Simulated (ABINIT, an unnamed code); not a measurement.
# CdTe (F-43m): one start, several treatments of the self-energy

Aim: compare treatments of exchange, screening and correlation for the gap of CdTe (F-43m).

Method: PBE and many-body steps on it, plane waves, in ABINIT 10.8.3.

**Experimental background.**

- Gap 1.32 ± 0.02 eV: direct optical gap from Tauc analysis, 2.5 h deposition; UV-vis diffuse reflectance; film (electrodeposited 2.5 h on FTO, nearly stoichiometric) (“Electrodeposition of CdTe Thin Films for Solar Energy Water Splitting”, 2020, pmc:7177234).

- Gap 1.592 eV: near-band-edge L1 bound-exciton energy extrapolated to 0 K (Varshni), slightly below the true gap; temperature-dependent photoluminescence; 0 K; bulk crystal (vertical Bridgman single crystal) (“Photoluminescence characteristics of Cd1-xMnxTe single crystals grown by the vertical Bridgman method”, 2012, pmc:3275455).

- Gap 1.48 ± 0.02 eV: direct optical gap from Tauc analysis, 1.5 h deposition; UV-vis diffuse reflectance; film (electrodeposited 1.5 h on FTO, Te-rich) (“Electrodeposition of CdTe Thin Films for Solar Energy Water Splitting”, 2020, pmc:7177234).

### 1. The structure

Symmetry: F-43m, No. 216, cubic system. The conventional cell has a = 6.480 Å, b = 6.480 Å, c = 6.480 Å, α = 90.00°, β = 90.00°, γ = 90.00°. Cd has 4 Te at 2.81 Å nearest. Nearest to Te lie 4 Cd at 2.81 Å. Farther neighbours and most contacts between anions are not listed.

The cell and positions come from the Crystallography Open Database and are kept as given unless a step says otherwise. Spin-orbit coupling is left out unless a step names it.

### 2. Empty states on the mesh, 4×4×4 mesh, 636 bands

This step: ABINIT 10.8.3; DFT, PBE, plane waves, norm-conserving pseudopotentials.

The sums over transitions need many empty states on a uniform mesh; this step solves for them.

run.abi

```
acell 3*1.0 Angstrom
rprim 
  0.000000000000 3.240000000000 3.240000000000
  3.240000000000 0.000000000000 3.240000000000
  3.240000000000 3.240000000000 0.000000000000
ntypat 2
znucl 48 52
natom 2
typat 1 2
xred 
  0.000000000000 0.000000000000 0.000000000000
  0.250000000000 0.250000000000 0.250000000000
pp_dirpath "pseudos"
pseudos "Cd.upf, Te.upf"
ecut 47
ngkpt 4 4 4
nshiftk 1
shiftk 0 0 0
kptopt 1
chksymbreak 0
irdden 1
istwfk *1
nband 636
prtvol 0
optdriver 6
gwr_task "HDIAGO"
paral_kgb 0
occopt 1
indata_prefix "in"
outdata_prefix "out"
tmpdata_prefix "tmp"
```

Launch:

```
OMP_NUM_THREADS=1 mpirun -n 8 abinit run.abi > log
```

The program printed:

```text
.Version 10.8.3 of ABINIT. v10.8.2 released Aug 2026.

 Symmetries : space group F-4 3 m (#216); Bravais cF (face-center cubic)
[... echo of the input left out ...]
== DATASET  1 ==================================================================
-   mpi_nproc: 8, omp_nthreads: 1 (-1 if OMP is not activated)

--- !DatasetInfo
iteration_state: {dtset: 1, }
dimensions: {natom: 2, nkpt: 8, mband: 636, nsppol: 1, nspinor: 1, nspden: 1, mpw: 7120, }
cutoff_energies: {ecut:  47.0, pawecutdg:  -1.0, }
[...]
Direct band gap semiconductor
 Fundamental gap:     0.771 (eV)
   VBM:     4.101 (eV) at k: [ 0.0000E+00,  0.0000E+00,  0.0000E+00]
   CBM:     4.872 (eV) at k: [ 0.0000E+00,  0.0000E+00,  0.0000E+00]
 Direct gap:         0.771 (eV) at k: [ 0.0000E+00,  0.0000E+00,  0.0000E+00]

== END DATASET(S) ==============================================================
================================================================================

 -outvars: echo values of variables after computation  --------
           etotal      0.0000000000E+00
            nband         636
             nkpt           8
          spgroup         216
 [... the other variables as echoed above ...]

 Calculation completed.
```

It took 7.1 min on 8 MPI ranks of Intel Xeon Platinum 8375C at 2.90GHz (Ice Lake), shared host; peak memory 22 GiB; 53 min of CPU time.

Numbers from this step:

* gap: 0.7713 eV
* k of the valence top: 0, 0, 0
* k of the conduction bottom: 0, 0, 0
* least direct gap: 0.7713 eV
* k points computed: 8
* lowest point of the top converged band, above the valence top: 237.8588 eV

On this mesh the gap is 0.771 eV.

The density comes from a self-consistent run that is not shown.

### 3. Screening, 4×4×4 mesh, 267 bands, screening to 212.2 eV

The RPA dielectric matrix is built and inverted for each q.

This step: RPA screening on PBE, plane waves, norm-conserving pseudopotentials.

Changes to run.abi since step 2:

```diff
@@ -20,10 +20,11 @@
 chksymbreak 0
-irdden 1
 istwfk *1
-nband 636
-prtvol 0
-optdriver 6
-gwr_task "HDIAGO"
-paral_kgb 0
 occopt 1
+irdwfk 1
+optdriver 3
+nband 267
+ecuteps 7.8
+inclvkb 2
+awtr 1
+symchi 1
 indata_prefix "in"
```

The program printed:

```text
.Version 10.8.3 of ABINIT. v10.8.2 released Aug 2026.

 Symmetries : space group F-4 3 m (#216); Bravais cF (face-center cubic)
[... echo of the input left out ...]
== DATASET  1 ==================================================================
-   mpi_nproc: 8, omp_nthreads: 1 (-1 if OMP is not activated)

--- !DatasetInfo
iteration_state: {dtset: 1, }
dimensions: {natom: 2, nkpt: 8, mband: 267, nsppol: 1, nspinor: 1, nspden: 1, mpw: 7120, }
cutoff_energies: {ecut:  47.0, pawecutdg:  -1.0, }
electrons: {nelect:   3.60000000E+01, charge:   0.00000000E+00, occopt:   1.00000000E+00, tsmear:   1.00000000E-02, }

 SCREENING: Calculation of the susceptibility and dielectric matrices

 Based on a program developped by R.W. Godby, V. Olevano, G. Onida, and L. Reining.
 Incorporated in ABINIT by V. Olevano, G.-M. Rignanese, and M. Torrent.
.Using double precision arithmetic ; gwpc =  8

[... cell and pseudopotentials left out ...]
--------------------------------------------------------------------------------

 ==== K-mesh for the wavefunctions ====
 Number of points in the irreducible wedge :     8
[... list of points left out ...]
 Together with 24 symmetry operations and time-reversal symmetry
 yields    64 points in the full Brillouin Zone.

 ==== Q-mesh for the screening function ====
 Number of points in the irreducible wedge :     8
[... list of points left out ...]
 Together with 24 symmetry operations and time-reversal symmetry
 yields    64 points in the full Brillouin Zone.

 setmesh: FFT mesh size selected  =    40x   40x   40
          total number of points  =        64000

 vcoul_init : cutoff-mode = AUXILIARY_FUNCTION
 q-points for optical limit:   1
     1)      0.000010    0.000020    0.000030

- screening: taking advantage of time-reversal symmetry
- Maximum band index for partially occupied states nbvw = 18
- Remaining bands to be divided among processors   nbcw = 249
- Number of bands treated by each node ~31

 Number of electrons calculated from density =   36.0000; Expected =   36.0000
 average of density, n =  0.078423
 r_s =    1.4493
 omega_plasma =   27.0132 [eV]

 calculating chi0 at frequencies [eV] :
  1    0.000000E+00    0.000000E+00
  2    0.000000E+00    2.701320E+01

--------------------------------------------------------------------------------
  q-point number  1        q = ( 0.000000, 0.000000, 0.000000) [r.l.u.]
--------------------------------------------------------------------------------
[... chi0 elements left out ...]
 For q-point:  0.000010 0.000020 0.000030
  dielectric constant =  28.4928
  dielectric constant without local fields =  29.8356

  Average fulfillment of the sum rule on Im[epsilon] for q-point    1 :     95.43  [%]
[... wings left out ...]
  q-point number  2        q = ( 0.250000, 0.000000, 0.000000) [r.l.u.]
--------------------------------------------------------------------------------
[... chi0 elements left out ...]
  Average fulfillment of the sum rule on Im[epsilon] for q-point    2 :    110.49  [%]

 [... 6 further q-points ...]
```

Wall time 8.9 min (8 MPI ranks); peak memory 4.5 GiB.

This step gave:

```
ε∞ with local fields, on this mesh, along the program's q direction : 28.49
the same without local fields                                       : 29.84
plasma frequency                                                    : 27.01 eV
plane waves in the screening matrix                                 : 531
```

Local fields lower ε∞ by 5 %.

### 4. G0W0, Godby-Needs plasmon pole

The self-energy is evaluated for the states that the input lists, and the levels follow from it, in one-shot runs by the linearised quasiparticle equation.

This step: G0W0 on PBE, plane waves, norm-conserving pseudopotentials.

Changes to run.abi since step 3:

```diff
@@ -23,8 +23,15 @@
 irdwfk 1
-optdriver 3
+optdriver 4
 nband 267
+gwcalctyp 0
+ecutsigx 47
+symsigma 1
+nkptgw 1
+kptgw 
+  0.0000000000 0.0000000000 0.0000000000
+bdgw 
+  16 22
 ecuteps 7.8
-inclvkb 2
-awtr 1
-symchi 1
+irdscr 1
+ppmodel 1
 indata_prefix "in"
```

The program printed:

```text
.Version 10.8.3 of ABINIT. v10.8.2 released Aug 2026.

 Symmetries : space group F-4 3 m (#216); Bravais cF (face-center cubic)
[... echo of the input left out ...]
== DATASET  1 ==================================================================
-   mpi_nproc: 8, omp_nthreads: 1 (-1 if OMP is not activated)

--- !DatasetInfo
iteration_state: {dtset: 1, }
dimensions: {natom: 2, nkpt: 8, mband: 267, nsppol: 1, nspinor: 1, nspden: 1, mpw: 7120, }
cutoff_energies: {ecut:  47.0, pawecutdg:  -1.0, }
electrons: {nelect:   3.60000000E+01, charge:   0.00000000E+00, occopt:   1.00000000E+00, tsmear:   1.00000000E-02, }

 SIGMA: Calculation of the GW corrections

 Based on a program developped by R.W. Godby, V. Olevano, G. Onida, and L. Reining.
 Incorporated in ABINIT by V. Olevano, G.-M. Rignanese, and M. Torrent.
.Using double precision arithmetic ; gwpc =  8

[... cell and pseudopotentials left out ...]
--------------------------------------------------------------------------------

 ==== K-mesh for the wavefunctions ====
 Number of points in the irreducible wedge :     8
[... list of points left out ...]
 Together with 24 symmetry operations and time-reversal symmetry
 yields    64 points in the full Brillouin Zone.

 ==== Q-mesh for screening function ====
 Number of points in the irreducible wedge :     8
[... list of points left out ...]
 Together with 24 symmetry operations and time-reversal symmetry
 yields    64 points in the full Brillouin Zone.

 vcoul_init : cutoff-mode = AUXILIARY_FUNCTION
 q-points for optical limit:   1
     1)      0.000010    0.000020    0.000030
 setmesh: FFT mesh size selected  =    54x   54x   54
          total number of points  =       157464

 Number of electrons calculated from density =   36.0000; Expected =   36.0000
 average of density, n =  0.078423
 r_s =    1.4493
 omega_plasma =   27.0132 [eV]

 === KS Band Gaps ===
  >>>> For spin  1
   Minimum direct gap =   0.7713 [eV], located at k-point      :   0.0000  0.0000  0.0000
   Fundamental gap    =   0.7713 [eV], Top of valence bands at :   0.0000  0.0000  0.0000
                                       Bottom of conduction at :   0.0000  0.0000  0.0000
 SIGMA fundamental parameters:
 PLASMON POLE MODEL  1
 number of plane-waves for SigmaX                 7119
 number of plane-waves for SigmaC and W            531
 number of plane-waves for wavefunctions          7119
 number of bands                                   267
 number of independent spin polarizations            1
 number of spinorial components                      1
 number of k-points in IBZ                           8
 number of q-points in IBZ                           8
 number of symmetry operations                      24
 number of k-points in BZ                           64
 number of q-points in BZ                           64
 number of frequencies for dSigma/dE                 9
 frequency step for dSigma/dE [eV]                0.25
 number of omega for Sigma on real axis              0
 max omega for Sigma on real axis  [eV]           0.00
 zcut for avoiding poles [eV]                     0.10

 EPSILON^-1 parameters (SCR file):
 dimension of the eps^-1 matrix on file            531
 dimension of the eps^-1 matrix used               531
 number of plane-waves for wavefunctions          7119
 number of bands                                   267
 number of q-points in IBZ                           8
 number of frequencies                               2
 number of real frequencies                          1
 number of imag frequencies                          1

 matrix elements of self-energy operator (all in [eV])

 Perturbative Calculation

--- !SelfEnergy_ee
iteration_state: {dtset: 1, }
kpoint     : [   0.000,    0.000,    0.000, ]
spin       : 1
KS_gap     :    0.771
QP_gap     :    1.858
Delta_QP_KS:    1.087
data: !SigmaeeData |
     Band     E0 <VxcDFT>   SigX SigC(E0)      Z dSigC/dE  Sig(E)    E-E0       E
       16   4.101 -13.619 -16.526   1.469   0.795  -0.258 -14.762  -1.142   2.959
       17   4.101 -13.619 -16.526   1.469   0.795  -0.258 -14.762  -1.142   2.959
       18   4.101 -13.619 -16.526   1.469   0.795  -0.258 -14.762  -1.142   2.959
       19   4.872 -11.612  -7.991  -3.690   0.807  -0.239 -11.668  -0.056   4.817
       20   8.727  -9.965  -5.612  -4.181   0.806  -0.241  -9.826   0.139   8.866
       21   8.727  -9.965  -5.612  -4.181   0.806  -0.241  -9.826   0.139   8.866
       22   8.727  -9.965  -5.612  -4.181   0.806  -0.241  -9.826   0.139   8.866

== END DATASET(S) ==============================================================
================================================================================

 -outvars: echo values of variables after computation  --------
           etotal      0.0000000000E+00
            nband         267
             nkpt           8
          spgroup         216
 [... the other variables as echoed above ...]

 Calculation completed.
```

The job ended after 44 s (8 MPI ranks; peak memory 4.4 GiB; 5.8 min of CPU time).

This step gave:

```
G0W0 gap on the points computed              : 1.858 eV
starting gap on the mesh                     : 0.7713 eV
k of the valence top                         : 0, 0, 0
k of the conduction bottom                   : 0, 0, 0
Z at the valence top                         : 0.795
Z at the conduction bottom                   : 0.807
least direct G0W0 gap on the computed points : 1.858 eV
```

The gap on the mesh goes from 0.77 eV to 1.86 eV, a correction of +1.09 eV.

### 5. G0W0, Hybertsen-Louie plasmon pole

Changes to run.abi since step 4:

```diff
@@ -35,3 +35,3 @@
 irdscr 1
-ppmodel 1
+ppmodel 2
 indata_prefix "in"
```

The program printed:

```text
.Version 10.8.3 of ABINIT. v10.8.2 released Aug 2026.

 Symmetries : space group F-4 3 m (#216); Bravais cF (face-center cubic)
[... echo of the input left out ...]
== DATASET  1 ==================================================================
-   mpi_nproc: 8, omp_nthreads: 1 (-1 if OMP is not activated)

--- !DatasetInfo
iteration_state: {dtset: 1, }
dimensions: {natom: 2, nkpt: 8, mband: 267, nsppol: 1, nspinor: 1, nspden: 1, mpw: 7120, }
cutoff_energies: {ecut:  47.0, pawecutdg:  -1.0, }
electrons: {nelect:   3.60000000E+01, charge:   0.00000000E+00, occopt:   1.00000000E+00, tsmear:   1.00000000E-02, }

 SIGMA: Calculation of the GW corrections

 Based on a program developped by R.W. Godby, V. Olevano, G. Onida, and L. Reining.
 Incorporated in ABINIT by V. Olevano, G.-M. Rignanese, and M. Torrent.
.Using double precision arithmetic ; gwpc =  8

[... cell and pseudopotentials left out ...]
--------------------------------------------------------------------------------

 ==== K-mesh for the wavefunctions ====
 Number of points in the irreducible wedge :     8
[... list of points left out ...]
 Together with 24 symmetry operations and time-reversal symmetry
 yields    64 points in the full Brillouin Zone.

 ==== Q-mesh for screening function ====
 Number of points in the irreducible wedge :     8
[... list of points left out ...]
 Together with 24 symmetry operations and time-reversal symmetry
 yields    64 points in the full Brillouin Zone.

 vcoul_init : cutoff-mode = AUXILIARY_FUNCTION
 q-points for optical limit:   1
     1)      0.000010    0.000020    0.000030
 setmesh: FFT mesh size selected  =    54x   54x   54
          total number of points  =       157464

 Number of electrons calculated from density =   36.0000; Expected =   36.0000
[...]
number of q-points in BZ                           64
 number of frequencies for dSigma/dE                 9
 frequency step for dSigma/dE [eV]                0.25
 number of omega for Sigma on real axis              0
 max omega for Sigma on real axis  [eV]           0.00
 zcut for avoiding poles [eV]                     0.10

 EPSILON^-1 parameters (SCR file):
 dimension of the eps^-1 matrix on file            531
 dimension of the eps^-1 matrix used               531
 number of plane-waves for wavefunctions          7119
 number of bands                                   267
 number of q-points in IBZ                           8
 number of frequencies                               2
 number of real frequencies                          1
 number of imag frequencies                          1

 matrix elements of self-energy operator (all in [eV])

 Perturbative Calculation

--- !SelfEnergy_ee
iteration_state: {dtset: 1, }
kpoint     : [   0.000,    0.000,    0.000, ]
spin       : 1
KS_gap     :    0.771
QP_gap     :    1.868
Delta_QP_KS:    1.097
data: !SigmaeeData |
     Band     E0 <VxcDFT>   SigX SigC(E0)      Z dSigC/dE  Sig(E)    E-E0       E
       16   4.101 -13.619 -16.526   1.063   0.855  -0.170 -15.196  -1.576   2.525
       17   4.101 -13.619 -16.526   1.063   0.855  -0.170 -15.196  -1.576   2.525
       18   4.101 -13.619 -16.526   1.063   0.855  -0.170 -15.196  -1.576   2.525
       19   4.872 -11.612  -7.991  -4.177   0.862  -0.160 -12.091  -0.479   4.393
       20   8.727  -9.965  -5.612  -4.551   0.862  -0.159 -10.136  -0.170   8.557
       21   8.727  -9.965  -5.612  -4.551   0.862  -0.159 -10.136  -0.170   8.557
       22   8.727  -9.965  -5.612  -4.551   0.862  -0.159 -10.136  -0.170   8.557

== END DATASET(S) ==============================================================
================================================================================

 -outvars: echo values of variables after computation  --------
           etotal      0.0000000000E+00
            nband         267
             nkpt           8
          spgroup         216
 [... the other variables as echoed above ...]

 Calculation completed.
```

The job ended after 40 s (8 MPI ranks; peak memory 4.2 GiB).

This step gave:

```yaml
g0w0_gap_on_the_points_computed: 1.868 eV
starting_gap_on_the_mesh: 0.7713 eV
k_of_the_valence_top: 0, 0, 0
k_of_the_conduction_bottom: 0, 0, 0
z_at_the_valence_top: 0.855
z_at_the_conduction_bottom: 0.862
least_direct_g0w0_gap_on_the_computed_points: 1.868 eV
```

Against G0W0 in ABINIT (4×4×4 mesh, 267 bands, screening to 212.2 eV, Godby-Needs plasmon pole), the gap moves by +0.010 eV.

### 6. G0W0, Engel-Farid plasmon pole

Changes to run.abi since step 5:

```diff
@@ -35,3 +35,3 @@
 irdscr 1
-ppmodel 2
+ppmodel 4
 indata_prefix "in"
```

The program printed:

```text
.Version 10.8.3 of ABINIT. v10.8.2 released Aug 2026.

 Symmetries : space group F-4 3 m (#216); Bravais cF (face-center cubic)
[... echo of the input left out ...]
== DATASET  1 ==================================================================
-   mpi_nproc: 8, omp_nthreads: 1 (-1 if OMP is not activated)

--- !DatasetInfo
iteration_state: {dtset: 1, }
dimensions: {natom: 2, nkpt: 8, mband: 267, nsppol: 1, nspinor: 1, nspden: 1, mpw: 7120, }
cutoff_energies: {ecut:  47.0, pawecutdg:  -1.0, }
[...]
20   8.727  -9.965  -5.612  -4.308   0.808  -0.238  -9.928   0.037   8.764
       21   8.727  -9.965  -5.612  -4.308   0.808  -0.238  -9.928   0.037   8.764
       22   8.727  -9.965  -5.612  -4.308   0.808  -0.238  -9.928   0.037   8.764

== END DATASET(S) ==============================================================
================================================================================

 -outvars: echo values of variables after computation  --------
           etotal      0.0000000000E+00
            nband         267
             nkpt           8
          spgroup         216
 [... the other variables as echoed above ...]

 Calculation completed.
```

The job ended after 43 s (8 MPI ranks; peak memory 3.9 GiB).

Numbers from this step:

* G0W0 gap on the points computed: 1.691 eV
* starting gap on the mesh: 0.7713 eV
* k of the valence top: 0, 0, 0
* k of the conduction bottom: 0, 0, 0
* least direct G0W0 gap on the computed points: 1.691 eV

Against G0W0 in ABINIT (4×4×4 mesh, 267 bands, screening to 212.2 eV, Godby-Needs plasmon pole), the gap moves by −0.167 eV.

[end of part 1 of 2]

[Paths, hosts, dates, memory and timing lines, banners, echoed tables and standing remarks are left out of the program output.]

[Logs are printed without paths, hosts, clocks, repeated set-up lines and the standing remarks that a program may print on its own settings, such as how far it seeks lower states.]

[Runs of the session that timed out or met a known fault of the program may be left out.]

[Hosts, paths, dates, database ids (printed as entryN), source tags and the programs' standing remarks are cut or masked in the printed files.]

[G0W0 gaps are taken among the corrected bands and points alone; a level outside them can change the order at an edge.]

[Where the unnamed code stands beside ABINIT at settings called matched, ABINIT's density can come from a denser mesh and the files from another edition; pairs whose starting gaps differed by over 0.03 eV were left out, so agreement reads better than it is.]
